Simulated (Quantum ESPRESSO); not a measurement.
The infrared spectrum computed for KI, space group Fm-3m.

Computed with Quantum ESPRESSO 7.5: DFT LDA, scalar-relativistic, plane waves, PseudoDojo norm-conserving pseudopotentials. Settings: cutoff 72 Ry, 6×6×6 k-mesh, fixed occupations, acoustic sum rule “simple”. The continuum model cannot tell whether a carrier traps itself on a few atoms, as holes do in many halides and oxides. Two models stand side by side: the polaron model dresses the carrier and counts polar modes alone, while the relaxation-time model keeps the bare mass and adds acoustic and impurity scattering, so their mobilities need not agree. Hellwarth's formula also reads low where kT is well under the phonon energy, by about 3kT/2ħω. Semilocal functionals usually give gaps that are too small, and light masses that are too light along with them.

Each mode apart, no LO-TO term. Infrared lines, with heights relative to the strongest:

```tsv
position (cm⁻¹)	lines merged	label	IR intensity, relative
87	3	T_1u G_15 G_4- I	100
```

**Question.** Describe the result.

The strongest infrared line lies at 87 cm⁻¹ (T_1u G_15 G_4- I). 2 atoms give 3 optical modes at Γ; symmetry groups them and decides which can show, and 1 distinct line is stronger than 1 % of the strongest. The crystal has an inversion centre, so only odd (u) modes absorb infrared light.

Measured cost of this study's runs, whether or not they are used above (KI, 2 atoms), on shared hosts:

| program | run | level | k-mesh | cutoff | dense mesh | hardware | runs | wall time |
| --- | --- | --- | --- | --- | --- | --- | --- | --- |
| Quantum ESPRESSO's pw.x | SCF | LDA | 4×4×4 to 6×6×6 | 40 Ry to 72 Ry | – | 8 MPI ranks of Intel Xeon 6975P-C (Granite Rapids) | 11 | 2.3 to 4.1 s each |
| Quantum ESPRESSO's pw.x | states at fixed density | LDA | 14×14×14 to 16×16×16 | 40 Ry to 72 Ry | 14×14×14 to 16×16×16 | 8 MPI ranks of Intel Xeon 6975P-C (Granite Rapids) | 4 | 6.7 to 25 s each |
| Quantum ESPRESSO's pw.x | bands at fixed density | LDA | – | 40 Ry to 72 Ry | – | 8 MPI ranks of Intel Xeon 6975P-C (Granite Rapids) | 10 | 1.9 to 19 s each |
| Quantum ESPRESSO's ph.x | phonons by linear response | LDA | 6×6×6 | 72 Ry | – | 8 MPI ranks of Intel Xeon 6975P-C (Granite Rapids) | 1 | 41 s |
| Quantum ESPRESSO's dynmat.x | zone-centre modes, IR and Raman | LDA | 6×6×6 | 72 Ry | – | 1 thread of Intel Xeon 6975P-C (Granite Rapids) | 2 | 0.65 to 0.71 s each |
| Quantum ESPRESSO's pw.x | SCF | PBE | 4×4×4 to 6×6×6 | 45 Ry to 72 Ry | – | 8 MPI ranks of Intel Xeon 6975P-C (Granite Rapids) | 8 | 2.9 to 5.9 s each |
| Quantum ESPRESSO's pw.x | states at fixed density | PBE | 14×14×14 | 45 Ry to 72 Ry | 14×14×14 | 8 MPI ranks of Intel Xeon 6975P-C (Granite Rapids) | 2 | 6.8 to 17 s each |
| Quantum ESPRESSO's pw.x | bands at fixed density | PBE | – | 45 Ry to 72 Ry | – | 8 MPI ranks of Intel Xeon 6975P-C (Granite Rapids) | 8 | 2 to 26 s each |
| Quantum ESPRESSO's pw.x | SCF | PBEsol | 4×4×4 to 6×6×6 | 72 Ry | – | 8 MPI ranks of Intel Xeon 6975P-C (Granite Rapids) | 7 | 2.8 to 4.5 s each |
| Quantum ESPRESSO's pw.x | states at fixed density | PBEsol | 14×14×14 | 72 Ry | 14×14×14 | 8 MPI ranks of Intel Xeon 6975P-C (Granite Rapids) | 1 | 20 s |
| Quantum ESPRESSO's pw.x | bands at fixed density | PBEsol | – | 72 Ry | – | 8 MPI ranks of Intel Xeon 6975P-C (Granite Rapids) | 7 | 1.8 to 15 s each |
| Quantum ESPRESSO's pw.x | SCF | PBE, spin-orbit | 6×6×6 | 72 Ry | – | 8 MPI ranks of Intel Xeon 6975P-C (Granite Rapids) | 1 | 9.8 s |
| Quantum ESPRESSO's pw.x | states at fixed density | PBE, spin-orbit | 12×12×12 | 72 Ry | 12×12×12 | 8 MPI ranks of Intel Xeon 6975P-C (Granite Rapids) | 1 | 47 s |
| Quantum ESPRESSO's pw.x | bands at fixed density | PBE, spin-orbit | – | 72 Ry | – | 8 MPI ranks of Intel Xeon 6975P-C (Granite Rapids) | 1 | 89 s |
| Quantum ESPRESSO's pw.x | cell relaxation | LDA | 6×6×6 | 72 Ry | – | 8 MPI ranks of Intel Xeon 6975P-C (Granite Rapids) | 1 | 19 s |
| Quantum ESPRESSO's pw.x | SCF (altered settings) | LDA | 6×6×6 | 18 Ry | – | 8 MPI ranks of Intel Xeon 6975P-C (Granite Rapids) | 1 | 1.1 s |
| Quantum ESPRESSO's pw.x | states at fixed density (altered settings) | LDA | 14×14×14 | 18 Ry | 14×14×14 | 8 MPI ranks of Intel Xeon 6975P-C (Granite Rapids) | 1 | 2.1 s |
| Quantum ESPRESSO's pw.x | bands at fixed density (altered settings) | LDA | – | 18 Ry | – | 8 MPI ranks of Intel Xeon 6975P-C (Granite Rapids) | 1 | 1.8 s |

Each time is that of one step. Some steps read the files of earlier runs, which need not all be listed here.

[Launcher and loader lines and one remark on files are left out of these logs.]

[Logs are printed without paths, hosts, clocks, repeated set-up lines and the standing remarks that a program may print on its own settings, such as how far it seeks lower states.]

[Hosts, paths, dates, database ids (printed as entryN), source tags and the programs' standing remarks are cut or masked in the printed files.]
